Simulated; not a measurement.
**MoSe2 (P6_3/mmc): how ε∞ follows the gap**

The empty bands of MoSe2 (P6_3/mmc) are shifted up rigidly by Δ, and ε∞ along x is computed for each shift. x, y and z are the Cartesian axes of the input cell.

Symmetry: P6_3/mmc, No. 194, hexagonal system. Conventional cell: a = 3.288 Å, b = 3.288 Å, c = 12.900 Å, α = 90.00°, β = 90.00°, γ = 120.00°. Mo on site c has 6 Se at 2.49 Å as nearest neighbours. Se on site f is surrounded by 3 Mo at 2.49 Å.

Method: PBE, independent particles, k-mesh 9×9×2 with interpolation inside its cells, Gaussian parameter 0.1 eV.

Launch of the response step: `dft run input.yaml --threads 4 --pin off --max-ram 8192MiB --backend cpu --events-out ev --progress --plain --runs-dir out`. The series took 15.9 min in all, on 4 threads of Intel(R) Xeon(R) Processor @ 2.50GHz (Skylake/Cascade Lake) (shared host).

```
Δ (eV)  ε∞ along x
  0.00      17.278
  0.40      15.489
  0.80           ?
  1.20      12.989
  1.60      12.069
  2.00      11.293
```

With one effective transition at E₀ and fixed dipole strength, ε∞ − 1 = A/(E₀ + Δ), so 1/(ε∞ − 1) is linear in Δ.

Working, on the rows shown:

| x = Δ (eV) | y = 1/(ε∞ − 1) |
| --- | --- |
| 0 | 0.0614326 |
| 0.4 | 0.0690179 |
| 1.2 | 0.0834098 |
| 1.6 | 0.0903424 |
| 2 | 0.0971534 |

Means: x̄ = 1.04, ȳ = 0.080271. Σ(x − x̄)(y − ȳ) = 0.04914, Σ(x − x̄)² = 2.752. Slope = 0.04914 / 2.752 = 0.01786; intercept = ȳ − slope · x̄ = 0.0617. Turned back into ε∞ along x, the line misses the rows shown by at most 0.07.

Q: Predict the last column of the withheld row from the fit.

A: At x = 0.8 the line gives y = 0.075985, that is 14.160. The run gave 14.103, so the interpolation is off by 0.057, 1.0 % of the range in the table.

Refitted with all rows, the slope is 0.01783 and the intercept 0.061779. These give E₀ = intercept/slope = 3.5 eV, far above the least direct gap of 1.38 eV: most of the screening comes from transitions well over the edge. Over the first step ε∞ falls by 26 % per eV. The cell comes from an older database entry, whose edges can be off by a per cent or so. Excitons are left out and so are local fields; PBE gaps are as a rule too small. Spin-orbit coupling is left out.

[Logs are printed without paths, hosts, clocks, repeated set-up lines and the standing remarks that a program may print on its own settings, such as how far it seeks lower states.]
